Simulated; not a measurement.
# Collinear magnetic orders of DyClO, part 2 of 3

A self-consistent run ends on one state, which hangs on the start. Several orders of DyClO are therefore started and their energies compared.

Plane-wave spin-polarised DFT; first run at PBE with U = 6 eV on Dy f; each input names its own settings.

So far. Step 2 (Run 1 (ferro ++)): The run ends ferromagnetic, with moments up to 4.91 μB.

In doubt: a part-filled 4f shell, where there is one, can sit in one of many states, so energies may not be the lowest and differences between runs may mislead.

### Step 3. Start 2: antiferro +−

Level of this step: PBE with U = 6 eV on Dy f; plane-wave spin-polarised DFT, collinear, default PAW files, self-consistent single point.

Now an order with opposed moments, at the same cutoff and smearing.

To compare like with like, the orbital state of the lowest run so far is carried over.

input.yaml

```yaml
crystal:
  lattice:
    - [3.910189, 0.0, 0.0]
    - [0.0, 3.910189, 0.0]
    - [0.0, 0.0, 6.723644]
  atoms:
    - { symbol: Dy, position: [0.0, 0.5, 0.166866], spin: 5.0 }
    - { symbol: Dy, position: [0.5, 0.0, 0.833134], spin: -5.0 }
    - { symbol: Cl, position: [0.0, 0.5, 0.627766] }
    - { symbol: Cl, position: [0.5, 0.0, 0.372234] }
    - { symbol: O, position: [0.0, 0.0, 0.0] }
    - { symbol: O, position: [0.5, 0.5, 0.0] }
magnetization:
  spin_polarized: true
kpoints:
  mp_grid: { grid: [6, 6, 4] }
hamiltonian:
  xc: pbe
  hubbard:
    occupation_matrices:
      a0_more:
        matrix:
          - [0.9958, 0.0, 0.0, 0.0, 0.0001, 0.0, 0.0]
          - [0.0, 0.9963, -0.0002, 0.0, 0.0, 0.0004, 0.0]
          - [0.0, -0.0002, 0.9963, 0.0, 0.0, 0.0, -0.0004]
          - [0.0, 0.0, 0.0, 0.995, 0.0, 0.0, 0.0]
          - [0.0001, 0.0, 0.0, 0.0, 0.9958, 0.0, 0.0]
          - [0.0, 0.0004, 0.0, 0.0, 0.0, 0.9957, -0.0001]
          - [0.0, 0.0, -0.0004, 0.0, 0.0, -0.0001, 0.9957]
      a0_less:
        matrix:
          - [0.0083, 0.0, 0.0, 0.0, -0.0003, 0.0, 0.0]
          - [0.0, 0.6823, -0.1607, 0.0, 0.0, 0.4262, -0.0672]
          - [0.0, -0.1607, 0.6823, 0.0, 0.0, 0.0672, -0.4262]
          - [0.0, 0.0, 0.0, 0.02, 0.0, 0.0, 0.0]
          - [-0.0003, 0.0, 0.0, 0.0, 0.0078, 0.0, 0.0]
          - [0.0, 0.4262, 0.0672, 0.0, 0.0, 0.3269, -0.1603]
          - [0.0, -0.0672, -0.4262, 0.0, 0.0, -0.1603, 0.3269]
      a1_more:
        matrix:
          - [0.9958, 0.0, 0.0, 0.0, -0.0001, 0.0, 0.0]
          - [0.0, 0.9963, 0.0002, 0.0, 0.0, 0.0004, 0.0]
          - [0.0, 0.0002, 0.9963, 0.0, 0.0, 0.0, -0.0004]
          - [0.0, 0.0, 0.0, 0.995, 0.0, 0.0, 0.0]
          - [-0.0001, 0.0, 0.0, 0.0, 0.9958, 0.0, 0.0]
          - [0.0, 0.0004, 0.0, 0.0, 0.0, 0.9957, 0.0001]
          - [0.0, 0.0, -0.0004, 0.0, 0.0, 0.0001, 0.9957]
      a1_less:
        matrix:
          - [0.0083, 0.0, 0.0, 0.0, 0.0003, 0.0, 0.0]
          - [0.0, 0.6823, 0.1607, 0.0, 0.0, 0.4262, 0.0672]
          - [0.0, 0.1607, 0.6823, 0.0, 0.0, -0.0672, -0.4262]
          - [0.0, 0.0, 0.0, 0.02, 0.0, 0.0, 0.0]
          - [0.0003, 0.0, 0.0, 0.0, 0.0078, 0.0, 0.0]
          - [0.0, 0.4262, -0.0672, 0.0, 0.0, 0.3269, 0.1603]
          - [0.0, 0.0672, -0.4262, 0.0, 0.0, 0.1603, 0.3269]
    sites:
      - { site: 0, l: f, u_eff: 6.0, starting_ns: [{ spin: up, occupation_matrix: a0_more }, { spin: down, occupation_matrix: a0_less }] }
      - { site: 1, l: f, u_eff: 6.0, starting_ns: [{ spin: up, occupation_matrix: a1_less }, { spin: down, occupation_matrix: a1_more }] }
scf:
  occupations: { method: fermi_dirac, width: 0.1 }
  lower_state_search: "off"
checkpoint:
  write: ground.run
  compress: false
  write_wavefunctions: false
  write_every: 100000
```

Started as:

```bash
dft run input.yaml --threads 4 --pin off --max-ram 8192MiB --backend cpu --events-out ev --progress --plain --runs-dir out
```

Numbers of over 12 decimals in the logs are rounded to 6 here.

The log of the run:

```text
Warning: crystal.symmetry: narrowed to the stabiliser of the occupation matrices — unitary ops 8 → 4, anti-unitary 8 → 4; lowered by the specified shells (site 0, l: f), (site 1, l: f); largest admitted image defect 1.3e-15, smallest excluded 3.2e-1 — at a splitting's scale: the group the occupation matrices' own texture admits
[...]
Crystal: 6 atoms, lattice volume = 102.802 Å³
Basis set: ecut = 420 eV, 2047 PW (Γ)
Bands: 46, of which v1, the nominal top of the filled ones, is band 33 counted from 1 (32 counted from 0)
Symmetry: 4 space group operations
k-points: 39 of 144 (time reversal used)
[...]
Starting moments: Σ|m| = 10 μB on 2 of 6 sites
[...]
SCF iter   1: F=—  HF=-24517.561208 eV  |F-HF|=—  |Δ(HF+E_count)|=         —  Δρ=6.34e-2 (↑6.34e-2 ↓6.34e-2)  dr2=3.85e1  dr2_m=2.38e-1  M=-0.000 μB ∫|m|=8.713 μB  β_m=0.30  ethr=3.10e-3  ⟨swp⟩=5.2  Hψ=13022  notcnv=0  defer=25
[...]
SCF iter   7: F=—  HF=-24516.225629 eV  |F-HF|=—  |Δ(HF+E_count)|=   4.58e-2  Δρ=1.23e-3 (↑1.23e-3 ↓1.23e-3)  dr2=3.21e-3  dr2_m=7.13e-5  M=-0.000 μB ∫|m|=10.097 μB  β_m=0.30  ethr=3.84e-5  ⟨swp⟩=2.5  Hψ=5650  notcnv=0  defer=234
[...]
spin-set hold released at iteration 7 (site moments contracting): the magnetisation degrees of freedom join the quasi-Newton model from the next iteration; the mixer history was flushed
SCF iter   8: F=—  HF=-24516.248459 eV  |F-HF|=—  |Δ(HF+E_count)|=   2.28e-2  Δρ=9.94e-4 (↑9.94e-4 ↓9.94e-4)  dr2=1.73e-3  dr2_m=5.84e-5  M=-0.000 μB ∫|m|=10.094 μB  β_m=0.65  ethr=4.87e-6  ⟨swp⟩=2.0  Hψ=6230  notcnv=0  defer=234
[...]
SCF iter  15: F=-24516.273945 eV  HF=-24516.273945 eV  |F-HF|=1.51e-8  |Δ(HF+E_count)|=   1.77e-7  Δρ=1.82e-6 (↑1.82e-6 ↓1.81e-6)  dr2=1.25e-8  dr2_m=1.12e-9  M=-0.000 μB ∫|m|=10.091 μB  ethr=5.21e-11  ⟨swp⟩=3.6  Hψ=9268  notcnv=0
SCF 1 converged in 15 iterations: F = -24516.273945 eV  dr2 = 1.25e-8
[...]
SCF converged after 15 iterations
Magnetization: -0.0000 μB (33.0000 up, 33.0000 down)
Absolute magnetization: 10.0881 μB (∫|ρ↑−ρ↓|, with the PAW one-centre terms)
[...]
Per-site moments (μB) at R_I (Å): [(4.913045, 0.929834), (-4.913045, 0.929834), (0.0016468, 1.274849), (-0.00164678, 1.274849), (6.436774602253414e-8, 0.929834), (6.436774638923651e-8, 0.929834)]
Free energy (F): -24516.273945 eV
[...]
Internal energy: -24516.273945 eV  (E = F + TS)
E sigma→0 (E₀):  -24516.273945 eV
Entropy (-TS):   -0.000000 eV (-0.000 meV/atom)
Fermi energy:    10.913630 eV
[...]
--- Specified on-site occupations, and those of the state reported ---
  electrons in the specified blocks: 18.0502 specified, 18.0523 found
  site 0 (l=f) ↓: largest change of an orbital's occupation 0.0007; electrons 2.0545 specified, 2.0555 found; spectral distance 0.0005
  site 1 (l=f) ↑: largest change of an orbital's occupation 0.0007; electrons 2.0545 specified, 2.0555 found; spectral distance 0.0005
[...]
Occupation matrices written to <dir>
```

It took 14 s on 4 threads of Arm Neoverse V2, shared host; peak memory 0.63 GiB.

Site moment by atom:

| atom | site moment (μB) |
| --- | --- |
| Dy1 | 4.91 |
| Dy2 | -4.91 |
| Cl3 | 0.00 |
| Cl4 | 0.00 |
| O5 | 0.00 |
| O6 | 0.00 |

The run ends antiferromagnetic, with moments up to 4.91 μB, 0.421 meV an atom below the first run in free energy.

### Step 4. Run 3 (antiferro q=(0,0,1/2) +−−+)

Wavevectors q are in fractions of the reciprocal vectors of the first cell as typed.

The shells start from the occupation matrices of the lowest run so far, in the hope that the orders share one orbital state.

This order needs a doubled cell of 12 atoms.

input.yaml

```yaml
crystal:
  lattice:
    - [3.910189, 0.0, 0.0]
    - [0.0, 3.910189, 0.0]
    - [0.0, 0.0, 13.447288]
  atoms:
    - { symbol: Dy, position: [0.0, 0.5, 0.083433], spin: 5.0 }
    - { symbol: Dy, position: [0.0, 0.5, 0.583433], spin: -5.0 }
    - { symbol: Dy, position: [0.5, 0.0, 0.416567], spin: -5.0 }
    - { symbol: Dy, position: [0.5, 0.0, 0.916567], spin: 5.0 }
    - { symbol: Cl, position: [0.0, 0.5, 0.313883] }
    - { symbol: Cl, position: [0.0, 0.5, 0.813883] }
    - { symbol: Cl, position: [0.5, 0.0, 0.186117] }
    - { symbol: Cl, position: [0.5, 0.0, 0.686117] }
    - { symbol: O, position: [0.0, 0.0, 0.0] }
    - { symbol: O, position: [0.0, 0.0, 0.5] }
    - { symbol: O, position: [0.5, 0.5, 0.0] }
    - { symbol: O, position: [0.5, 0.5, 0.5] }
magnetization:
  spin_polarized: true
kpoints:
  mp_grid: { grid: [6, 6, 2] }
hamiltonian:
  xc: pbe
  hubbard:
    occupation_matrices:
      a0_more:
        matrix:
          - [0.9958, 0.0, 0.0, 0.0, 0.0001, 0.0, 0.0]
          - [0.0, 0.9963, -0.0002, 0.0, 0.0, 0.0004, 0.0]
          - [0.0, -0.0002, 0.9963, 0.0, 0.0, 0.0, -0.0004]
          - [0.0, 0.0, 0.0, 0.995, 0.0, 0.0, 0.0]
          - [0.0001, 0.0, 0.0, 0.0, 0.9958, 0.0, 0.0]
          - [0.0, 0.0004, 0.0, 0.0, 0.0, 0.9957, -0.0001]
          - [0.0, 0.0, -0.0004, 0.0, 0.0, -0.0001, 0.9957]
      a0_less:
        matrix:
          - [0.0084, 0.0, 0.0, 0.0, -0.0003, 0.0, 0.0]
          - [0.0, 0.6825, -0.1603, 0.0, 0.0, 0.4262, -0.0671]
          - [0.0, -0.1603, 0.6825, 0.0, 0.0, 0.0671, -0.4262]
          - [0.0, 0.0, 0.0, 0.0201, 0.0, 0.0, 0.0]
          - [-0.0003, 0.0, 0.0, 0.0, 0.0077, 0.0, 0.0]
          - [0.0, 0.4262, 0.0671, 0.0, 0.0, 0.3268, -0.1599]
          - [0.0, -0.0671, -0.4262, 0.0, 0.0, -0.1599, 0.3268]
      a1_more:
        matrix:
          - [0.9958, 0.0, 0.0, 0.0, -0.0001, 0.0, 0.0]
          - [0.0, 0.9963, 0.0002, 0.0, 0.0, 0.0004, 0.0]
          - [0.0, 0.0002, 0.9963, 0.0, 0.0, 0.0, -0.0004]
          - [0.0, 0.0, 0.0, 0.995, 0.0, 0.0, 0.0]
          - [-0.0001, 0.0, 0.0, 0.0, 0.9958, 0.0, 0.0]
          - [0.0, 0.0004, 0.0, 0.0, 0.0, 0.9957, 0.0001]
          - [0.0, 0.0, -0.0004, 0.0, 0.0, 0.0001, 0.9957]
      a1_less:
        matrix:
          - [0.0084, 0.0, 0.0, 0.0, 0.0003, 0.0, 0.0]
          - [0.0, 0.6825, 0.1603, 0.0, 0.0, 0.4262, 0.0671]
          - [0.0, 0.1603, 0.6825, 0.0, 0.0, -0.0671, -0.4262]
          - [0.0, 0.0, 0.0, 0.0201, 0.0, 0.0, 0.0]
          - [0.0003, 0.0, 0.0, 0.0, 0.0077, 0.0, 0.0]
          - [0.0, 0.4262, -0.0671, 0.0, 0.0, 0.3268, 0.1599]
          - [0.0, 0.0671, -0.4262, 0.0, 0.0, 0.1599, 0.3268]
    sites:
      - { site: 0, l: f, u_eff: 6.0, starting_ns: [{ spin: up, occupation_matrix: a0_more }, { spin: down, occupation_matrix: a0_less }] }
      - { site: 1, l: f, u_eff: 6.0, starting_ns: [{ spin: up, occupation_matrix: a0_less }, { spin: down, occupation_matrix: a0_more }] }
      - { site: 2, l: f, u_eff: 6.0, starting_ns: [{ spin: up, occupation_matrix: a1_less }, { spin: down, occupation_matrix: a1_more }] }
      - { site: 3, l: f, u_eff: 6.0, starting_ns: [{ spin: up, occupation_matrix: a1_more }, { spin: down, occupation_matrix: a1_less }] }
scf:
  occupations: { method: fermi_dirac, width: 0.1 }
  lower_state_search: "off"
checkpoint:
  write: ground.run
  compress: false
  write_wavefunctions: false
  write_every: 100000
```

The log of the run:

```text
[...]
Crystal: 12 atoms, lattice volume = 205.603 Å³
Basis set: ecut = 420 eV, 4069 PW (Γ)
Bands: 92, of which v1, the nominal top of the filled ones, is band 66 counted from 1 (65 counted from 0)
Symmetry: 8 space group operations
k-points: 20 of 72
[...]
Starting moments: Σ|m| = 20 μB on 4 of 12 sites
[...]
Free energy (F): -49032.542764 eV
[...]
Internal energy: -49032.542764 eV  (E = F + TS)
E sigma→0 (E₀):  -49032.542764 eV
Entropy (-TS):   -0.000000 eV (-0.000 meV/atom)
Fermi energy:    10.912504 eV
[...]
--- Specified on-site occupations, and those of the state reported ---
  electrons in the specified blocks: 36.1016 specified, 36.1027 found
[...]
Occupation matrices written to <dir>
[key lines of the parts left out:]
SCF converged after 15 iterations
Magnetization: 0.0000 μB (66.0000 up, 66.0000 down)
```

Wall time 14 s (4 threads); peak memory 1 GiB.

Site moment by atom:

| atom | site moment (μB) |
| --- | --- |
| Dy1 | 4.91 |
| Dy2 | -4.91 |
| Dy3 | -4.91 |
| Dy4 | 4.91 |
| Cl5 | 0.00 |
| Cl6 | 0.00 |
| Cl7 | 0.00 |
| Cl8 | 0.00 |
| O9 | -0.01 |
| O10 | 0.01 |
| O11 | -0.01 |
| O12 | 0.01 |

The run ends antiferromagnetic, with moments up to 4.91 μB.

### Step 5. Start 4: antiferro q=(1/2,1/2,0) +−+−

The density is converged from the given moments; the state reached depends on that start.

To compare like with like, the orbital state of the lowest run so far is carried over.

This order needs a doubled cell of 12 atoms.

This run holds the same structure in another cell (a 3.910 → 7.820 Å, b 3.910 → 5.530 Å, c 13.447 → 6.724 Å, γ 90.0 → 45.0°).

Edit input.yaml of step 4 so:

```diff
@@ -2,18 +2,18 @@
   lattice:
-    - [3.910189, 0.0, 0.0]
-    - [0.0, 3.910189, 0.0]
-    - [0.0, 0.0, 13.447288]
+    - [7.820378, 0.0, 0.0]
+    - [3.910189, 3.910189, 0.0]
+    - [0.0, 0.0, 6.723644]
   atoms:
-    - { symbol: Dy, position: [0.0, 0.5, 0.083433], spin: 5.0 }
-    - { symbol: Dy, position: [0.0, 0.5, 0.583433], spin: -5.0 }
-    - { symbol: Dy, position: [0.5, 0.0, 0.416567], spin: -5.0 }
-    - { symbol: Dy, position: [0.5, 0.0, 0.916567], spin: 5.0 }
-    - { symbol: Cl, position: [0.0, 0.5, 0.313883] }
-    - { symbol: Cl, position: [0.0, 0.5, 0.813883] }
-    - { symbol: Cl, position: [0.5, 0.0, 0.186117] }
-    - { symbol: Cl, position: [0.5, 0.0, 0.686117] }
+    - { symbol: Dy, position: [0.75, 0.5, 0.166866], spin: 5.0 }
+    - { symbol: Dy, position: [0.25, 0.5, 0.166866], spin: -5.0 }
+    - { symbol: Dy, position: [0.25, 0.0, 0.833134], spin: 5.0 }
+    - { symbol: Dy, position: [0.75, 0.0, 0.833134], spin: -5.0 }
+    - { symbol: Cl, position: [0.75, 0.5, 0.627766] }
+    - { symbol: Cl, position: [0.25, 0.5, 0.627766] }
+    - { symbol: Cl, position: [0.25, 0.0, 0.372234] }
+    - { symbol: Cl, position: [0.75, 0.0, 0.372234] }
     - { symbol: O, position: [0.0, 0.0, 0.0] }
-    - { symbol: O, position: [0.0, 0.0, 0.5] }
+    - { symbol: O, position: [0.5, 0.0, 0.0] }
+    - { symbol: O, position: [0.0, 0.5, 0.0] }
     - { symbol: O, position: [0.5, 0.5, 0.0] }
-    - { symbol: O, position: [0.5, 0.5, 0.5] }
 magnetization:
@@ -21,3 +21,3 @@
 kpoints:
-  mp_grid: { grid: [6, 6, 2] }
+  mp_grid: { grid: [3, 6, 4] }
 hamiltonian:
@@ -65,4 +65,4 @@
       - { site: 1, l: f, u_eff: 6.0, starting_ns: [{ spin: up, occupation_matrix: a0_less }, { spin: down, occupation_matrix: a0_more }] }
-      - { site: 2, l: f, u_eff: 6.0, starting_ns: [{ spin: up, occupation_matrix: a1_less }, { spin: down, occupation_matrix: a1_more }] }
-      - { site: 3, l: f, u_eff: 6.0, starting_ns: [{ spin: up, occupation_matrix: a1_more }, { spin: down, occupation_matrix: a1_less }] }
+      - { site: 2, l: f, u_eff: 6.0, starting_ns: [{ spin: up, occupation_matrix: a1_more }, { spin: down, occupation_matrix: a1_less }] }
+      - { site: 3, l: f, u_eff: 6.0, starting_ns: [{ spin: up, occupation_matrix: a1_less }, { spin: down, occupation_matrix: a1_more }] }
 scf:
```

The log of the run:

```text
[...]
Crystal: 12 atoms, lattice volume = 205.603 Å³
Basis set: ecut = 420 eV, 4051 PW (Γ)
Bands: 92, of which v1, the nominal top of the filled ones, is band 66 counted from 1 (65 counted from 0)
Symmetry: 4 space group operations
k-points: 24 of 72 (time reversal used)
[...]
Starting moments: Σ|m| = 20 μB on 4 of 12 sites
[...]
Free energy (F): -49032.547945 eV
[...]
Internal energy: -49032.547945 eV  (E = F + TS)
E sigma→0 (E₀):  -49032.547945 eV
Entropy (-TS):   -0.000000 eV (-0.000 meV/atom)
Fermi energy:    10.920575 eV
[...]
--- Specified on-site occupations, and those of the state reported ---
  electrons in the specified blocks: 36.1016 specified, 36.1042 found
[...]
Occupation matrices written to <dir>
[key lines of the parts left out:]
SCF converged after 15 iterations
Magnetization: 0.0000 μB (66.0000 up, 66.0000 down)
```

It took 17 s on 4 threads; peak memory 1.1 GiB.

The run ends antiferromagnetic, with moments up to 4.91 μB, 0.426 meV an atom below the first run in free energy.

### Step 6. Start 5: antiferro q=(0,0,1/2) +−+−

The density is converged from the given moments; the state reached depends on that start.

To compare like with like, the orbital state of the lowest run so far is carried over.

The cell is doubled to 12 atoms to hold this order.

input.yaml

```yaml
crystal:
  lattice:
    - [3.910189, 0.0, 0.0]
    - [0.0, 3.910189, 0.0]
    - [0.0, 0.0, 13.447288]
  atoms:
    - { symbol: Dy, position: [0.0, 0.5, 0.083433], spin: 5.0 }
    - { symbol: Dy, position: [0.0, 0.5, 0.583433], spin: -5.0 }
    - { symbol: Dy, position: [0.5, 0.0, 0.416567], spin: 5.0 }
    - { symbol: Dy, position: [0.5, 0.0, 0.916567], spin: -5.0 }
    - { symbol: Cl, position: [0.0, 0.5, 0.313883] }
    - { symbol: Cl, position: [0.0, 0.5, 0.813883] }
    - { symbol: Cl, position: [0.5, 0.0, 0.186117] }
    - { symbol: Cl, position: [0.5, 0.0, 0.686117] }
    - { symbol: O, position: [0.0, 0.0, 0.0] }
    - { symbol: O, position: [0.0, 0.0, 0.5] }
    - { symbol: O, position: [0.5, 0.5, 0.0] }
    - { symbol: O, position: [0.5, 0.5, 0.5] }
magnetization:
  spin_polarized: true
kpoints:
  mp_grid: { grid: [6, 6, 2] }
hamiltonian:
  xc: pbe
  hubbard:
    occupation_matrices:
      a0_more:
        matrix:
          - [0.9958, 0.0, 0.0, 0.0, 0.0001, 0.0, 0.0]
          - [0.0, 0.9963, -0.0002, 0.0, 0.0, 0.0004, 0.0]
          - [0.0, -0.0002, 0.9963, 0.0, 0.0, 0.0, -0.0004]
          - [0.0, 0.0, 0.0, 0.995, 0.0, 0.0, 0.0]
          - [0.0001, 0.0, 0.0, 0.0, 0.9958, 0.0, 0.0]
          - [0.0, 0.0004, 0.0, 0.0, 0.0, 0.9957, -0.0001]
          - [0.0, 0.0, -0.0004, 0.0, 0.0, -0.0001, 0.9957]
      a0_less:
        matrix:
          - [0.0083, 0.0, 0.0, 0.0, -0.0003, 0.0, 0.0]
          - [0.0, 0.6824, -0.1599, 0.0, 0.0, 0.4264, -0.0668]
          - [0.0, -0.1599, 0.6824, 0.0, 0.0, 0.0668, -0.4264]
          - [0.0, 0.0, 0.0, 0.0201, 0.0, 0.0, 0.0]
          - [-0.0003, 0.0, 0.0, 0.0, 0.0078, 0.0, 0.0]
          - [0.0, 0.4264, 0.0668, 0.0, 0.0, 0.3268, -0.1595]
          - [0.0, -0.0668, -0.4264, 0.0, 0.0, -0.1595, 0.3268]
      a1_more:
        matrix:
          - [0.9958, 0.0, 0.0, 0.0, -0.0001, 0.0, 0.0]
          - [0.0, 0.9963, 0.0002, 0.0, 0.0, 0.0004, 0.0]
          - [0.0, 0.0002, 0.9963, 0.0, 0.0, 0.0, -0.0004]
          - [0.0, 0.0, 0.0, 0.995, 0.0, 0.0, 0.0]
          - [-0.0001, 0.0, 0.0, 0.0, 0.9958, 0.0, 0.0]
          - [0.0, 0.0004, 0.0, 0.0, 0.0, 0.9957, 0.0001]
          - [0.0, 0.0, -0.0004, 0.0, 0.0, 0.0001, 0.9957]
      a1_less:
        matrix:
          - [0.0083, 0.0, 0.0, 0.0, 0.0003, 0.0, 0.0]
          - [0.0, 0.6824, 0.1604, 0.0, 0.0, 0.4262, 0.067]
          - [0.0, 0.1604, 0.6824, 0.0, 0.0, -0.067, -0.4262]
          - [0.0, 0.0, 0.0, 0.0201, 0.0, 0.0, 0.0]
          - [0.0003, 0.0, 0.0, 0.0, 0.0078, 0.0, 0.0]
          - [0.0, 0.4262, -0.067, 0.0, 0.0, 0.3269, 0.1599]
          - [0.0, 0.067, -0.4262, 0.0, 0.0, 0.1599, 0.3269]
    sites:
      - { site: 0, l: f, u_eff: 6.0, starting_ns: [{ spin: up, occupation_matrix: a0_more }, { spin: down, occupation_matrix: a0_less }] }
      - { site: 1, l: f, u_eff: 6.0, starting_ns: [{ spin: up, occupation_matrix: a0_less }, { spin: down, occupation_matrix: a0_more }] }
      - { site: 2, l: f, u_eff: 6.0, starting_ns: [{ spin: up, occupation_matrix: a1_more }, { spin: down, occupation_matrix: a1_less }] }
      - { site: 3, l: f, u_eff: 6.0, starting_ns: [{ spin: up, occupation_matrix: a1_less }, { spin: down, occupation_matrix: a1_more }] }
scf:
  occupations: { method: fermi_dirac, width: 0.1 }
  lower_state_search: "off"
checkpoint:
  write: ground.run
  compress: false
  write_wavefunctions: false
  write_every: 100000
```

The log of the run:

```text
[...]
Crystal: 12 atoms, lattice volume = 205.603 Å³
Basis set: ecut = 420 eV, 4069 PW (Γ)
Bands: 92, of which v1, the nominal top of the filled ones, is band 66 counted from 1 (65 counted from 0)
Symmetry: 4 space group operations
k-points: 26 of 72
[...]
Starting moments: Σ|m| = 20 μB on 4 of 12 sites
[...]
Free energy (F): -49032.547910 eV
[...]
Internal energy: -49032.547909 eV  (E = F + TS)
E sigma→0 (E₀):  -49032.547910 eV
Entropy (-TS):   -0.000000 eV (-0.000 meV/atom)
Fermi energy:    10.913635 eV
[...]
--- Specified on-site occupations, and those of the state reported ---
  electrons in the specified blocks: 36.1012 specified, 36.1045 found
[...]
Occupation matrices written to <dir>
[key lines of the parts left out:]
SCF converged after 15 iterations
Magnetization: 0.0000 μB (66.0000 up, 66.0000 down)
```

Wall time 19 s (4 threads); peak memory 1.2 GiB; 74 s of CPU time.

The run ends antiferromagnetic, with moments up to 4.91 μB, 0.423 meV an atom below the first run in free energy.

(Part 2 of 3 ends here.)

[Logs and program files are shortened in this print: banners, set-up blocks, solver, clock and traceback lines can be left out without a mark of their own.]

[Logs are printed without paths, hosts, clocks, repeated set-up lines and the standing remarks that a program may print on its own settings, such as how far it seeks lower states.]

[Hosts, paths, dates, database ids (printed as entryN), source tags and the programs' standing remarks are cut or masked in the printed files.]

[Where a cell is said to come from a database of computed structures, the database is the Materials Project.]
